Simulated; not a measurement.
# Effective band structure of LiZn, part 2 of 2

Wanted: the spectral function A(k,E) of LiZn along the parent's path.

DFT, r2SCAN, plane-wave PAW, default files, scalar-relativistic (the session's first sound run).

So far: The starting structure; Unfolding onto the small cell.

## Step 2: Unfolding onto the small cell (continued)

States with weight above 0.08 nearest the zero at Γ of the zone, within the window kept, -7.9 to 2.9 eV (levels that the program groups as degenerate share a row):

```csv
E (eV),"weight, total"
-7.92,0.94
-7.42,1.46
-6.85,1.00
```

States with weight above 0.08 nearest the zero at H of the zone, within the window kept, -7.9 to 2.9 eV (levels that the program groups as degenerate share a row):

```csv
E (eV),"weight, total"
-7.41,1.07
-7.04,1.41
```

States with weight above 0.08 nearest the zero at N of the zone, within the window kept, -7.9 to 2.9 eV (levels that the program groups as degenerate share a row):

```csv
E (eV),"weight, total"
-7.46,0.54
-7.43,0.51
-7.11,0.48
-7.09,0.47
-6.84,0.48
-4.21,0.16
-0.92,0.97
2.87,0.80
```

States with weight above 0.08 nearest the zero at P of the zone, within the window kept, -7.9 to 2.9 eV (levels that the program groups as degenerate share a row):

```csv
E (eV),"weight, total"
-7.42,0.77
-7.41,0.46
-7.04,0.80
-6.85,0.50
```

At the Fermi level the DOS is 1.25 states/eV a cell.

## Step 3: With LDA

This step: DFT, LDA, plane-wave PAW, default files, scalar-relativistic.

The run is repeated with LDA on the same cell, to see how much the levels hang on the functional.

File input.yaml:

```yaml
crystal:
  lattice:
    - [0.0, 3.117, 3.117]
    - [3.117, 0.0, 3.117]
    - [3.117, 3.117, 0.0]
  atoms:
    - { symbol: Zn, position: [0.25, 0.25, 0.25] }
    - { symbol: Zn, position: [0.0, 0.0, 0.0] }
    - { symbol: Li, position: [0.75, 0.75, 0.75] }
    - { symbol: Li, position: [0.5, 0.5, 0.5] }
kpoints:
  mp_grid: { grid: [10, 10, 10] }
scf:
  occupations: { method: fermi_dirac, width: 0.05 }
  n_extra_bands: 10
hamiltonian:
  xc: lda
  pseudopotentials: { kind: paw }
output:
  forces: true
  stress: true
  eigenstates:
    kpoints:
      - [0.0, 0.0, 0.0]
      - [0.08333333, 0.0, 0.08333333]
      - [0.16666667, 0.0, 0.16666667]
      - [0.25, 0.0, 0.25]
      - [0.33333333, 0.0, 0.33333333]
      - [0.41666667, 0.0, 0.41666667]
      # [... 42 more points ...]
      - [-0.33333333, -0.33333333, 0.0]
      - [-0.41666667, -0.41666667, 0.0]
    e_range: [-9.0, 4.0]
    unfold: { supercell_matrix: [[2, 1, 1], [1, 2, 1], [1, 1, 2]] }
```

Run with:

```bash
> dft run input.yaml --threads 4 --pin off --max-ram 10240MiB --backend cpu --events-out ev --progress --plain --runs-dir out
```

Numbers of over 12 decimals in the logs are rounded to 6 here.

Output:

```text
[...]
Crystal: 4 atoms, lattice volume = 60.568 Å³
Basis set: ecut = 420 eV, 1243 PW (Γ)
Bands: 25, of which v1, the nominal top of the filled ones, is band 15 counted from 1 (14 counted from 0)
Symmetry: 48 space group operations
[...]
k-points: 47 of 1000
[...]
SCF iter   1: F=—  HF=-6896.587328 eV  |F-HF|=—  |Δ(HF+E_count)|=         —  Δρ=5.45e-3  dr2=1.08e-2  ethr=1.77e-3  ⟨swp⟩=5.8  Hψ=4909  notcnv=0  defer=46
[...]
SCF iter   7: F=-6896.574717 eV  HF=-6896.574717 eV  |F-HF|=8.09e-9  |Δ(HF+E_count)|=   7.72e-8  Δρ=9.46e-6  dr2=3.68e-8  ethr=3.33e-10  ⟨swp⟩=7.5  Hψ=5328  notcnv=0
SCF 1 converged in 7 iterations: F = -6896.574717 eV  dr2 = 3.68e-8
[...]
NSCF: frozen V_eff on 50 k-points
SCF converged after 7 iterations
Free energy (F): -6896.574717 eV
[...]
Internal energy: -6896.564738 eV  (E = F + TS)
E sigma→0 (E₀):  -6896.569728 eV
Entropy (-TS):   -0.009979 eV (-2.495 meV/atom)
Fermi energy:    5.829484 eV
[...]
--- Stress (GPa, compression-positive) ---
       -5.755354      -0.000000       0.000000
        0.000000      -5.755354      -0.000000
        0.000000       0.000000      -5.755354
  P = ⅓ Tr σ = -5.7554 GPa (-57.554 kbar)
--- Band table (eV; the first three rows and the last of 47) ---
  k-point 0: bands = [... 11 lower, -0.8101, -0.8101, 9.2916, 9.2916, 9.2916, 9.4171, 9.4171, 9.4171, ... 6 higher]
  k-point 1: bands = [... 11 lower, -0.8093, -0.8093, 7.5101, 8.6402, 8.6402, 9.8854, 10.2256, 10.2256, ... 6 higher]
  k-point 2: bands = [... 11 lower, -0.8091, -0.8091, 5.7302, 8.1323, 8.1323, 9.6182, 10.3828, 10.3828, ... 6 higher]
  k-point 46: bands = [... 11 lower, -0.7651, 1.9414, 1.9414, 4.5194, 4.5194, 10.1940, 10.1940, 12.6487, ... 6 higher]
```

It took 1.5 s on 4 threads of Intel Xeon Platinum 8488C (Sapphire Rapids), shared host; peak memory 0.42 GiB.

Numbers from this step:

```
free energy             : -6896.5747 eV
energy at zero smearing : -6896.5697 eV
smearing term TS        : 0.009979 eV
Fermi energy            : 5.829 eV
pressure                : -5.755 GPa
```

A(k,E), total over k along the path and E. Zero: Fermi level.

Ten even steps from '0' (0.00 eV⁻¹) to '9' (2.44 eV⁻¹), each cell a mean:
```
000000001231000000001511001123
000000002000000000000452101100
000000001000000000001042000100
000000001000000000000000000200
000000000200000000000000000010
000001000100000000010000000020
000000000130000000000000000022
000000000022000000000000000002
000010000001100000110000000000
000000000000000000000000000000
000000000000000000100000000000
000000000000000000100000000000
000100000000000000000000000000
000100000001000000000000000000
001000000000100000000000000000
001000000000100001000000000000
002000000000120012100000000000
343222222322243343232333222322
799888988888899798888888898888
964444444444458965555444444444
110000000000001110000000000000
000000000000000000000000000000
```
Columns: k along the path (Å⁻¹) from 0 to 9.37 (not evenly spaced); rows upwards: E (eV) from -8.7 to 2.90.

Peaks of A(k,E) at the labelled points: for each region the eleven nearest the zero at most, each over 6 % of that point's highest, and the highest may be left out; weight and spread sum the levels within three half widths or 0.3 eV, so near peaks share levels. Peaks of the spectral function:

```csv
point,weight on,E (eV),A (1/eV),weight near the peak,rms spread of levels (eV)
Γ,total,-7.22,3.163,3.402,0.312
Γ,total,-6.66,1.956,2.467,0.275
H,total,-7.14,2.262,2.483,0.18
H,total,-6.84,2.651,2.483,0.18
N,total,-7.18,2.173,2.489,0.227
N,total,-6.88,2.253,2.489,0.227
N,total,-3.98,0.28,0.16,0
N,total,-0.82,1.559,0.974,0
N,total,2.66,1.267,0.793,0
P,total,-7.18,2.36,2.558,0.235
P,total,-6.8,2.15,2.525,0.23
```

Levels are drawn here with a half width of 0.2 eV, so heights of A(k,E) don't compare between steps with other widths.

## Step 4: Summary of results

```json
{
 "least gap of the main run, on its meshes and path": "under 0.05 eV or none",
 "weight of the stored levels near the edges (6 eV each way at most) held by levels of under half a state": "21 %, in 1.3 levels a point",
 "strongest listed peak within 13 eV of the zero, at 1486.7 eV": "7.3 eV binding, mostly Zn 3d",
 "strongest listed peak within 13 eV of the zero, at 21.2 eV": "7.3 eV binding, mostly Zn 3d",
 "Zn 3d centre of the filled part": "-7.15 eV (10.0 states an atom)"
}
```

**Reading.** In LiZn, 68 % of the unfolded weight of the stored levels near the edges (6 eV each way at most) lies in levels of weight 0.8 or more, which follow one band of the small cell, and 21 % in levels under 0.5; close or degenerate levels can share a band's weight without a visible splitting, and the cell has no clear gap on its mesh. At 21.2 eV the valence spectrum has its highest listed peak within 8.95 eV at 7.3 eV (Zn 3d). At 1486.7 eV the valence spectrum has its highest listed peak within 8.95 eV at 7.3 eV (Zn 3d). The shell named is the one with most of the intensity, cross sections included, not always the one with most states there. In the main run, from 1486.7 eV towards hard X-rays the Zn 4s share grows by 61 points, as its cross section falls more slowly with photon energy than those of the shells it gains on. Semilocal functionals put filled localised shells such as Zn 3d too near the top of the filled states. The small cell is a construct: the lattice that results if the sites told apart by the superstructure are taken as alike. No such crystal need exist. Point labels of the unfolded spectra are those of the small cell's ideal zone; band tables of other cells use their own zones, and a strained cell shifts the points a little. In an ordered cell, fractional weights come from the new period, which folds the small cell's bands onto each other and mixes them.

[Logs are printed without paths, hosts, clocks, repeated set-up lines and the standing remarks that a program may print on its own settings, such as how far it seeks lower states.]

[Hosts, paths, dates, database ids (printed as entryN), source tags and the programs' standing remarks are cut or masked in the printed files.]

[Maps of the electrostatic potential energy from the program leave out the sawtooth potential of an applied field or a dipole correction, so their vacuum need not be flat; work functions include it.]
